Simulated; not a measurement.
# Collinear magnetic orders of Gd (Gadolinium)

Wanted: the moments of Gd (Gadolinium) and the energy of each order that was tried.

Main program and level: unnamed code; LDA with U = 6 eV on Gd f; plane-wave spin-polarised DFT, collinear, default PAW files, self-consistent single point.

## (1) Starting point

The structure is hexagonal, space group P6_3/mmc (No. 194). Conventional cell: a = 3.636 Å, b = 3.636 Å, c = 5.783 Å, α = 90.00°, β = 90.00°, γ = 120.00°. Nearest to Gd lie 12 Gd at 3.57 to 3.64 Å.

## (2) Order 1, typed as ferro ++

The first start has every moment pointing the same way.

input.yaml

```yaml
crystal:
  lattice:
    - [3.636, 0.0, 0.0]
    - [-1.818, 3.1488683682, 0.0]
    - [0.0, 0.0, 5.7826]
  atoms:
    - { symbol: Gd, position: [0.3333333333, 0.6666666667, 0.25], spin: 7.0 }
    - { symbol: Gd, position: [0.6666666667, 0.3333333333, 0.75], spin: 7.0 }
magnetization:
  spin_polarized: true
kpoints:
  mp_grid: { grid: [12, 12, 8] }
hamiltonian:
  xc: lda
  hubbard:
    sites: [{ species: Gd, l: f, u_eff: 6.0 }]
    projectors: ortho-atomic
scf:
  occupations: { method: fermi_dirac, width: 0.1 }
  lower_state_search: "off"
checkpoint:
  write: ground.run
  compress: false
  write_wavefunctions: false
  write_every: 100000
```

Command:

```bash
> dft run input.yaml --threads 4 --pin off --max-ram 8192MiB --backend cpu --events-out ev --progress --plain --runs-dir out
```

Numbers of over 12 decimals in the logs are rounded to 6 here.

What it wrote:

```text
Engine: dft, aarch64-unknown-linux-gnu
Pseudopotentials: kind: paw
Pseudopotential: Gd, paw, valence charge 18, recommended cutoff 420 eV (normal), Gd.paw
Functional definition: SPW92
  exchange = slater_x
  correlation = pw_c
Crystal: 2 atoms, lattice volume = 66.207 Å³
Basis set: ecut = 420 eV, 1291 PW (Γ)
Bands: 30, of which v1, the nominal top of the filled ones, is band 18 counted from 1 (17 counted from 0)
Symmetry: 24 space group operations
Space group: P63/mmc (ITA 194), of the structure as read, at distance tolerance 4.0e-5 Å
Magnetic group: BNS 194.263 (UNI 1493), of the structure as read, at distance tolerance 4.0e-5 Å
k-points: 95 of 1152
Non-local potential: Gd, projectors of the file, l = 0: 3, l = 1: 2, l = 2: 2, l = 3: 3
PAW form: soft (Blöchl's): semilocal exchange-correlation on the pseudo side does not see the compensation charge
PAW frozen core: Gd, regenerated for the run's functional, and the local potential with it (the file was generated under x = pbe(κ = 0.804, μ = 0.219515), c = pbe(β = 0.066725))
PAW one-centre angular grid: Gd, 590 points (default); XC on 64 Gauss nodes
Initial density: superposition of atomic densities (chi_scale 0.1, normalization cell)
Starting moments: Σ|m| = 14 μB on 2 of 2 sites
Initial wavefunctions: pseudopotential atomic-orbital guess
Functional: x = slater, c = lda
SCF iter   1: F=—  HF=-18248.861512 eV  |F-HF|=—  |Δ(HF+E_count)|=         —  Δρ=2.99e-1 (↑2.38e-1 ↓2.99e-1)  dr2=2.41e0  dr2_m=4.38e1  M=16.119 μB ∫|m|=16.119 μB  β_m=1.00  ethr=3.10e-3  ⟨swp⟩=4.9  Hψ=19545  notcnv=0
preconditioner: auto → Kerker (q_TF=auto, 2.465 Å⁻¹)  [metal: Δε(μ)=0.016 eV  Ē_g=13.320 eV  σ=0.100 eV  W_gap=0.04  n_scr=22 (ndim 8)  ℏωp=25.8 eV  f_vac=0.000  D(μ)=2.26/eV (n_scr^D=22)]
spin=Collinear: Kerker preconditioning applied to the charge; magnetization (m = ρ↑ − ρ↓) channel mixes plain (no charge-response kernel on spin).
SCF iter   2: F=—  HF=-18240.908580 eV  |F-HF|=—  |Δ(HF+E_count)|=    7.95e0  Δρ=3.85e-2 (↑8.90e-3 ↓3.85e-2)  dr2=9.78e-1  dr2_m=2.37e-1  M=15.764 μB ∫|m|=15.764 μB  β_m=0.30  ethr=3.10e-3  ⟨swp⟩=2.7  Hψ=14400  notcnv=0  defer=126
SCF iter   3: F=—  HF=-18248.037473 eV  |F-HF|=—  |Δ(HF+E_count)|=    7.13e0  Δρ=1.93e-2 (↑1.77e-2 ↓1.93e-2)  dr2=5.72e-2  dr2_m=1.98e-1  M=15.706 μB ∫|m|=15.706 μB  β_m=0.30  ethr=2.72e-3  ⟨swp⟩=3.0  Hψ=12900  notcnv=0  defer=119
SCF iter   4: F=—  HF=-18250.777584 eV  |F-HF|=—  |Δ(HF+E_count)|=    2.74e0  Δρ=1.31e-2 (↑1.31e-2 ↓1.19e-2)  dr2=9.48e-3  dr2_m=9.39e-2  M=15.644 μB ∫|m|=15.644 μB  β_m=0.30  ethr=1.59e-4  ⟨swp⟩=3.3  Hψ=14407  notcnv=0  defer=115
SCF iter   5: F=—  HF=-18252.134355 eV  |F-HF|=—  |Δ(HF+E_count)|=    1.36e0  Δρ=1.23e-2 (↑1.23e-2 ↓6.94e-3)  dr2=1.07e-2  dr2_m=5.58e-2  M=15.602 μB ∫|m|=15.602 μB  β_m=0.30  ethr=2.63e-5  ⟨swp⟩=2.5  Hψ=12391  notcnv=0  defer=88
SCF iter   6: F=—  HF=-18252.739038 eV  |F-HF|=—  |Δ(HF+E_count)|=   6.05e-1  Δρ=8.15e-3 (↑8.15e-3 ↓5.87e-3)  dr2=2.61e-3  dr2_m=2.97e-2  M=15.567 μB ∫|m|=15.567 μB  β_m=0.30  ethr=2.63e-5  ⟨swp⟩=2.0  Hψ=11963  notcnv=0  defer=84
SCF iter   7: F=—  HF=-18253.047746 eV  |F-HF|=—  |Δ(HF+E_count)|=   3.09e-1  Δρ=4.71e-3 (↑4.71e-3 ↓4.49e-3)  dr2=9.21e-5  dr2_m=1.28e-2  M=15.539 μB ∫|m|=15.539 μB  β_m=0.30  ethr=7.26e-6  ⟨swp⟩=2.1  Hψ=10871  notcnv=0  defer=84
SCF iter   8: F=—  HF=-18253.204811 eV  |F-HF|=—  |Δ(HF+E_count)|=   1.57e-1  Δρ=3.38e-3 (↑2.54e-3 ↓3.38e-3)  dr2=5.48e-4  dr2_m=5.22e-3  M=15.518 μB ∫|m|=15.518 μB  β_m=0.30  ethr=2.56e-7  ⟨swp⟩=2.7  Hψ=13331  notcnv=0  defer=72
SCF iter   9: F=—  HF=-18253.283894 eV  |F-HF|=—  |Δ(HF+E_count)|=   7.91e-2  Δρ=2.36e-3 (↑2.36e-3 ↓2.31e-3)  dr2=1.92e-5  dr2_m=3.30e-3  M=15.503 μB ∫|m|=15.503 μB  β_m=0.30  ethr=2.56e-7  ⟨swp⟩=3.0  Hψ=11299  notcnv=0  defer=70
SCF iter  10: F=—  HF=-18253.321550 eV  |F-HF|=—  |Δ(HF+E_count)|=   3.77e-2  Δρ=1.65e-3 (↑1.65e-3 ↓1.60e-3)  dr2=1.66e-5  dr2_m=1.60e-3  M=15.491 μB ∫|m|=15.491 μB  β_m=0.30  ethr=5.33e-8  ⟨swp⟩=3.1  Hψ=13799  notcnv=0  defer=70
SCF iter  11: F=—  HF=-18253.340408 eV  |F-HF|=—  |Δ(HF+E_count)|=   1.89e-2  Δρ=1.18e-3 (↑1.08e-3 ↓1.18e-3)  dr2=1.03e-5  dr2_m=7.71e-4  M=15.481 μB ∫|m|=15.481 μB  β_m=0.30  ethr=4.61e-8  ⟨swp⟩=2.0  Hψ=10904  notcnv=0  defer=70
SCF iter  12: F=—  HF=-18253.349820 eV  |F-HF|=—  |Δ(HF+E_count)|=   9.41e-3  Δρ=8.87e-4 (↑7.26e-4 ↓8.87e-4)  dr2=5.14e-5  dr2_m=3.82e-4  M=15.473 μB ∫|m|=15.473 μB  β_m=0.30  ethr=2.87e-8  ⟨swp⟩=2.2  Hψ=11545  notcnv=0  defer=70
SCF iter  13: F=—  HF=-18253.354696 eV  |F-HF|=—  |Δ(HF+E_count)|=   4.88e-3  Δρ=7.24e-4 (↑7.24e-4 ↓6.18e-4)  dr2=1.78e-5  dr2_m=2.69e-4  M=15.468 μB ∫|m|=15.468 μB  β_m=0.30  ethr=2.87e-8  ⟨swp⟩=3.1  Hψ=11638  notcnv=0  defer=70
Mixer restart at iter 13: flushing history
spin-set hold released at iteration 13 (site moments contracting): the magnetisation degrees of freedom join the quasi-Newton model from the next iteration; the mixer history was flushed
SCF iter  14: F=—  HF=-18253.356997 eV  |F-HF|=—  |Δ(HF+E_count)|=   2.30e-3  Δρ=4.95e-4 (↑4.95e-4 ↓4.52e-4)  dr2=3.20e-6  dr2_m=1.35e-4  M=15.463 μB ∫|m|=15.463 μB  β_m=0.63  ethr=2.87e-8  ⟨swp⟩=2.0  Hψ=9178  notcnv=0  defer=70
SCF iter  15: F=—  HF=-18253.359348 eV  |F-HF|=—  |Δ(HF+E_count)|=   2.35e-3  Δρ=8.76e-5 (↑8.53e-5 ↓8.76e-5)  dr2=5.96e-7  dr2_m=4.44e-6  M=15.449 μB ∫|m|=15.449 μB  β_m=0.65  ethr=8.90e-9  ⟨swp⟩=3.4  Hψ=11567  notcnv=0  defer=70
SCF iter  16: F=—  HF=-18253.359357 eV  |F-HF|=—  |Δ(HF+E_count)|=   8.65e-6  Δρ=5.80e-5 (↑5.80e-5 ↓4.05e-5)  dr2=1.06e-6  dr2_m=1.31e-6  M=15.447 μB ∫|m|=15.447 μB  β_m=0.73  ethr=1.66e-9  ⟨swp⟩=2.7  Hψ=10138  notcnv=0  defer=70
SCF iter  17: F=—  HF=-18253.359359 eV  |F-HF|=—  |Δ(HF+E_count)|=   1.95e-6  Δρ=1.98e-5 (↑1.98e-5 ↓1.88e-5)  dr2=1.02e-7  dr2_m=2.10e-7  M=15.446 μB ∫|m|=15.446 μB  β_m=0.80  ethr=1.66e-9  ⟨swp⟩=2.1  Hψ=9155  notcnv=0  defer=70
SCF iter  18: F=-18253.359360 eV  HF=-18253.359360 eV  |F-HF|=3.80e-8  |Δ(HF+E_count)|=   5.24e-7  Δρ=6.43e-6 (↑6.43e-6 ↓5.80e-6)  dr2=2.01e-8  dr2_m=2.02e-8  M=15.445 μB ∫|m|=15.445 μB  ethr=2.78e-10  ⟨swp⟩=3.1  Hψ=12558  notcnv=0
SCF 1 converged in 18 iterations: F = -18253.359360 eV  dr2 = 2.01e-8
  greatest PAW one-centre occupation: 0.998 electrons in one spin orbital (limit 2), on the Gd atom at site 1 (counted from 0), in its partial waves of l = 0
SCF converged after 18 iterations
Magnetization: 15.4448 μB (25.7224 up, 10.2776 down)
Absolute magnetization: 15.4448 μB (∫|ρ↑−ρ↓|, with the PAW one-centre terms)
Spin contamination: 0.0090 ħ² per cell (⟨S²⟩ above its minimum at these occupations)
Per-site moments (μB) at R_I (Å): [(7.445896, 1.473869), (7.445896, 1.473869)]
Free energy (F): -18253.359360 eV
Harris-Foulkes:  -18253.359360 eV  (|F-HF|=3.80e-8)
Internal energy: -18253.285165 eV  (E = F + TS)
E sigma→0 (E₀):  -18253.322262 eV
Entropy (-TS):   -0.074194 eV (-37.097 meV/atom)
Fermi energy:    12.015923 eV
--- Per-component energies (eV) ---
  E_band       = -127.521562
  E_kinetic    = 809.784142
  E_local      = -4244.429316  (includes V_loc(G=0)·N_el)
  E_nonlocal   = 584.133463
  E_hartree    = 1742.267889
  E_xc         = -463.217421
  E_vxc        = -505.649348  (∫ρ·V_xc dr)
  E_hubbard    = 0.079184  (on-site DFT+U / exact-exchange correction)
  E_vhub       = -41.836384  (the Hubbard potential's part of the band-sum identity)
  E_paw        = -12488.331884  (= ΣΔE_a)
  E_vpaw       = -214.065208  (= ΣTr[D̂ρ^β])
  E_aug_tail   = 0.000000  (compensation charges beyond the density's cutoff)
  E_ewald      = -4196.129290
  E_core_change = 2.558066  (= ΣΔE_core)
  E_smearing   = -0.074194  (= −TS)
  E_closure    = 0.000000  (closes the sum)
  Σ components = -18253.359360   (vs F -18253.359360, Δ=0.00e0)
Occupation matrices written to <dir>
```

Elapsed: 12 s, on 4 threads of Arm Neoverse V1, shared host; peak memory 0.59 GiB; 40 s of CPU time.

Site moment by atom:

| atom | site moment (μB) |
| --- | --- |
| Gd1 | 7.45 |
| Gd2 | 7.45 |

The run ends ferromagnetic, with moments up to 7.45 μB.

## (3) Order 2, typed as antiferro +−

Now an order with opposed moments, at the same cutoff and smearing.

Edit input.yaml of step 2 so:

```diff
@@ -7,3 +7,3 @@
     - { symbol: Gd, position: [0.3333333333, 0.6666666667, 0.25], spin: 7.0 }
-    - { symbol: Gd, position: [0.6666666667, 0.3333333333, 0.75], spin: 7.0 }
+    - { symbol: Gd, position: [0.6666666667, 0.3333333333, 0.75], spin: -7.0 }
 magnetization:
```

What it wrote:

```text
[...]
Crystal: 2 atoms, lattice volume = 66.207 Å³
Basis set: ecut = 420 eV, 1291 PW (Γ)
Bands: 30, of which v1, the nominal top of the filled ones, is band 18 counted from 1 (17 counted from 0)
Symmetry: 12 space group operations
[...]
k-points: 95 of 1152 (time reversal used)
[...]
Starting moments: Σ|m| = 14 μB on 2 of 2 sites
Starting magnetic order: antiferromagnet; an inversion exchanges its spin sublattices: spin-degenerate at every k-point
[...]
SCF iter   1: F=—  HF=-18248.978523 eV  |F-HF|=—  |Δ(HF+E_count)|=         —  Δρ=2.71e-1 (↑2.71e-1 ↓2.71e-1)  dr2=2.39e0  dr2_m=4.38e1  M=-0.000 μB ∫|m|=15.420 μB  β_m=1.00  ethr=3.10e-3  ⟨swp⟩=4.8  Hψ=20410  notcnv=0  defer=22
[...]
SCF iter  17: F=-18253.303419 eV  HF=-18253.303419 eV  |F-HF|=3.92e-8  |Δ(HF+E_count)|=   7.70e-7  Δρ=6.51e-6 (↑6.51e-6 ↓6.50e-6)  dr2=1.08e-8  dr2_m=2.21e-8  M=0.000 μB ∫|m|=14.999 μB  ethr=2.78e-10  ⟨swp⟩=3.0  Hψ=13070  notcnv=0
SCF 1 converged in 17 iterations: F = -18253.303419 eV  dr2 = 1.08e-8
[...]
SCF converged after 17 iterations
Magnetization: 0.0000 μB (18.0000 up, 18.0000 down)
Absolute magnetization: 14.9992 μB (∫|ρ↑−ρ↓|, with the PAW one-centre terms)
[...]
Per-site moments (μB) at R_I (Å): [(7.341238, 1.473869), (-7.341238, 1.473869)]
Free energy (F): -18253.303419 eV
[...]
Internal energy: -18253.203745 eV  (E = F + TS)
E sigma→0 (E₀):  -18253.253582 eV
Entropy (-TS):   -0.099675 eV (-49.837 meV/atom)
Fermi energy:    11.976541 eV
[...]
Occupation matrices written to <dir>
```

The job ended after 21 s (4 threads; peak memory 0.69 GiB; 77 s of CPU time).

Site moment by atom:

| atom | site moment (μB) |
| --- | --- |
| Gd1 | 7.34 |
| Gd2 | -7.34 |

The run ends antiferromagnetic, with moments up to 7.34 μB, 28.0 meV an atom above the first run in free energy.

## (4) Start 3: antiferro q=(0,0,1/2) +−+−

Wavevectors q are in fractions of the reciprocal vectors of the first cell as typed.

This order needs a doubled cell of 4 atoms.

input.yaml, the sections that differ from step 3:

```yaml
crystal:
  lattice:
    - [3.636, 0.0, 0.0]
    - [-1.818, 3.1488683682, 0.0]
    - [0.0, 0.0, 11.5652]
  atoms:
    - { symbol: Gd, position: [0.3333333333, 0.6666666667, 0.125], spin: 7.0 }
    - { symbol: Gd, position: [0.3333333333, 0.6666666667, 0.625], spin: -7.0 }
    - { symbol: Gd, position: [0.6666666667, 0.3333333333, 0.375], spin: 7.0 }
    - { symbol: Gd, position: [0.6666666667, 0.3333333333, 0.875], spin: -7.0 }
kpoints:
  mp_grid: { grid: [12, 12, 4] }
# magnetization, hamiltonian, scf, checkpoint: as in step 3
```

What it wrote:

```text
[...]
Crystal: 4 atoms, lattice volume = 132.413 Å³
Basis set: ecut = 420 eV, 2547 PW (Γ)
Bands: 60, of which v1, the nominal top of the filled ones, is band 36 counted from 1 (35 counted from 0)
[... 1 set-up line as in the run before ...]
[...]
k-points: 69 of 576
[...]
Starting moments: Σ|m| = 28 μB on 4 of 4 sites
[...]
Absolute magnetization: 30.5658 μB (∫|ρ↑−ρ↓|, with the PAW one-centre terms)
[...]
Per-site moments (μB) at R_I (Å): [(7.401999, 1.473869), (-7.401999, 1.473869), (7.401999, 1.473869), (-7.401999, 1.473869)]
Free energy (F): -36506.648399 eV
[...]
Internal energy: -36506.443798 eV  (E = F + TS)
E sigma→0 (E₀):  -36506.546099 eV
Entropy (-TS):   -0.204601 eV (-51.150 meV/atom)
Fermi energy:    12.013427 eV
[...]
Occupation matrices written to <dir>
[key lines of the parts left out:]
SCF converged after 20 iterations
Magnetization: 0.0000 μB (36.0000 up, 36.0000 down)
```

Elapsed: 20 s, on 4 threads; peak memory 1.1 GiB; 78 s of CPU time.

Site moment by atom:

| atom | site moment (μB) |
| --- | --- |
| Gd1 | 7.40 |
| Gd2 | -7.40 |
| Gd3 | 7.40 |
| Gd4 | -7.40 |

The run ends antiferromagnetic, with moments up to 7.40 μB, 17.6 meV an atom above the first run in free energy.

## (5) Order 4, typed as antiferro q=(0,1/2,0) +−−+

A self-consistent run from these starting moments shows which magnetic state they lead to.

The cell is doubled to 4 atoms to hold this order.

This run holds the same structure in another cell (b 3.636 → 7.272 Å, c 11.565 → 5.783 Å).

input.yaml, the sections that differ from step 4:

```yaml
crystal:
  lattice:
    - [3.636, 0.0, 0.0]
    - [-3.636, 6.2977367364, 0.0]
    - [0.0, 0.0, 5.7826]
  atoms:
    - { symbol: Gd, position: [0.3333333333, 0.3333333334, 0.25], spin: 7.0 }
    - { symbol: Gd, position: [0.3333333333, 0.8333333333, 0.25], spin: -7.0 }
    - { symbol: Gd, position: [0.6666666667, 0.1666666666, 0.75], spin: -7.0 }
    - { symbol: Gd, position: [0.6666666667, 0.6666666666, 0.75], spin: 7.0 }
kpoints:
  mp_grid: { grid: [12, 6, 8] }
# magnetization, hamiltonian, scf, checkpoint: as in step 4
```

What it wrote:

```text
[...]
Crystal: 4 atoms, lattice volume = 132.413 Å³
Basis set: ecut = 420 eV, 2599 PW (Γ)
Bands: 60, of which v1, the nominal top of the filled ones, is band 36 counted from 1 (35 counted from 0)
Symmetry: 8 space group operations
[...]
k-points: 125 of 576
[...]
Starting moments: Σ|m| = 28 μB on 4 of 4 sites
[...]
Absolute magnetization: 29.5510 μB (∫|ρ↑−ρ↓|, with the PAW one-centre terms)
[...]
Per-site moments (μB) at R_I (Å): [(7.281609, 1.473869), (-7.281609, 1.473869), (-7.281609, 1.473869), (7.281609, 1.473869)]
Free energy (F): -36506.543485 eV
[...]
Internal energy: -36506.311061 eV  (E = F + TS)
E sigma→0 (E₀):  -36506.427273 eV
Entropy (-TS):   -0.232424 eV (-58.106 meV/atom)
Fermi energy:    11.974404 eV
[...]
Occupation matrices written to <dir>
[key lines of the parts left out:]
SCF converged after 18 iterations
Magnetization: -0.0000 μB (36.0000 up, 36.0000 down)
```

Elapsed: 65 s, on 4 threads; peak memory 1.8 GiB; 4.3 min of CPU time.

The run ends antiferromagnetic, with moments up to 7.28 μB, 43.8 meV an atom above the first run in free energy.

## (6) Order 5, typed as antiferro q=(0,1/2,0) +−+−

A self-consistent run from these starting moments shows which magnetic state they lead to.

The cell is doubled to 4 atoms to hold this order.

input.yaml, the sections that differ from step 5:

```yaml
crystal:
  lattice:
    - [3.636, 0.0, 0.0]
    - [-3.636, 6.2977367364, 0.0]
    - [0.0, 0.0, 5.7826]
  atoms:
    - { symbol: Gd, position: [0.3333333333, 0.3333333334, 0.25], spin: 7.0 }
    - { symbol: Gd, position: [0.3333333333, 0.8333333333, 0.25], spin: -7.0 }
    - { symbol: Gd, position: [0.6666666667, 0.1666666666, 0.75], spin: 7.0 }
    - { symbol: Gd, position: [0.6666666667, 0.6666666666, 0.75], spin: -7.0 }
# magnetization, kpoints, hamiltonian, scf, checkpoint: as in step 5
```

What it wrote:

```text
[...]
Crystal: 4 atoms, lattice volume = 132.413 Å³
Basis set: ecut = 420 eV, 2599 PW (Γ)
Bands: 60, of which v1, the nominal top of the filled ones, is band 36 counted from 1 (35 counted from 0)
[... 1 set-up line as in the run before ...]
[...]
k-points: 125 of 576
[...]
Starting moments: Σ|m| = 28 μB on 4 of 4 sites
[...]
Absolute magnetization: 30.0573 μB (∫|ρ↑−ρ↓|, with the PAW one-centre terms)
[...]
Per-site moments (μB) at R_I (Å): [(7.349644, 1.473869), (-7.349644, 1.473869), (7.349644, 1.473869), (-7.349644, 1.473869)]
Free energy (F): -36506.598171 eV
[...]
Internal energy: -36506.373041 eV  (E = F + TS)
E sigma→0 (E₀):  -36506.485606 eV
Entropy (-TS):   -0.225130 eV (-56.282 meV/atom)
Fermi energy:    11.980051 eV
[...]
Occupation matrices written to <dir>
[key lines of the parts left out:]
SCF converged after 20 iterations
Magnetization: -0.0000 μB (36.0000 up, 36.0000 down)
```

The job ended after 70 s (4 threads; peak memory 1.8 GiB; 4.6 min of CPU time).

The run ends antiferromagnetic, with moments up to 7.35 μB, 30.1 meV an atom above the first run in free energy.

## (7) Energies of the orders

Lowest of the starts tried; no proof of the ground state. Ranking, by row:

| typed order | final state | order kept | energy over the lowest (meV an atom) | energy (meV a magnetic atom) | largest moment (μB) | net moment (μB a cell) | atoms |
| --- | --- | --- | --- | --- | --- | --- | --- |
| ferro ++ | ferromagnetic | yes | 0 | 0 | 7.446 | 15.45 | 2 |
| antiferro q=(0,0,1/2) +-+- | antiferromagnetic | yes | 17.58 | 17.58 | 7.402 | 0 | 4 |
| antiferro +- | antiferromagnetic | yes | 27.97 | 27.97 | 7.341 | 0 | 2 |
| antiferro q=(0,1/2,0) +-+- | antiferromagnetic | yes | 30.14 | 30.14 | 7.35 | 0 | 4 |
| antiferro q=(0,1/2,0) +--+ | antiferromagnetic | yes | 43.81 | 43.81 | 7.282 | 0 | 4 |

## (8) Do the couplings give these energies?

Couplings from a run on the lowest state (constrained moments), the nearest shells, then any above a tenth of the largest J:

| pair | distance (Å) | mean J (meV) | range within the shell (meV) |
| --- | --- | --- | --- |
| Gd–Gd | 3.57 | 1.42 | 0 |
| Gd–Gd | 3.64 | 1.58 | 0 |
| Gd–Gd | 5.10 | -0.517 | 0 |
| Gd–Gd | 5.78 | -0.452 | 0 |
| Gd–Gd | 6.26 | 0.0679 | 0 |
| Gd–Gd | 6.30 | 0.133 | 0 |
| Gd–Gd | 6.83 | 0.00413 | 0 |
| Gd–Gd | 7.27 | -0.0361 | 0 |
| Gd–Gd | 8.10 | 0.227 | 0 |
| Gd–Gd | 8.92 | 0.161 | 0 |

With E = −Σ J e·e over ordered pairs, summed pair by pair out to 11.48 Å, the orders cost (meV a magnetic atom):

| typed order | self-consistent | from the couplings |
| --- | --- | --- |
| ferro ++ | 0.0 | 0.0 |
| antiferro q=(0,0,1/2) +-+- | 17.6 | 12.2 |
| antiferro +- | 28.0 | 19.9 |
| antiferro q=(0,1/2,0) +-+- | 30.1 | 17.6 |
| antiferro q=(0,1/2,0) +--+ | 43.8 | 34.7 |

## (9) Results

| Property | Result |
| --- | --- |
| lowest state found | ferromagnetic (typed ferro ++) |
| largest site moment in that state | 7.45 μB |
| net moment a cell in that state | 15.4 μB |
| next state | antiferromagnetic, 17.6 meV a magnetic atom higher |

Of the runs that finished, the ferromagnetic state from the start «ferro ++» lies lowest, with moments up to 7.45 μB, 18 meV a magnetic atom below the next, an antiferromagnetic state. The moments on Gd change by no more than 3 % between the orders, so they keep their size. The couplings rank the orders otherwise than the self-consistent runs; why was not tested. These are free energies at a smearing of 0.1 eV; extrapolated to zero width the step to the next state is 24.6 meV a magnetic atom.

**Limits.** Only free energies at a smearing of 0.1 eV are compared; with states at the Fermi level the differences shift at zero width. Only 5 distinct end states were reached, which is no proof of the ground state: further patterns and wavevectors are not in the ranking. The cell is a database entry; whether it is the phase that this substance takes at low temperature was not checked, so the results belong to this structure alone. The program's own search for lower states was off in the run that this rests on. The 4f shell is half filled, so it carries no orbital moment to first order.

[Logs and program files are shortened in this print: banners, set-up blocks, solver, clock and traceback lines can be left out without a mark of their own.]

[Logs are printed without paths, hosts, clocks, repeated set-up lines and the standing remarks that a program may print on its own settings, such as how far it seeks lower states.]

[Hosts, paths, dates, database ids (printed as entryN), source tags and the programs' standing remarks are cut or masked in the printed files.]

[Where a cell is said to come from a database of computed structures, the database is the Materials Project.]
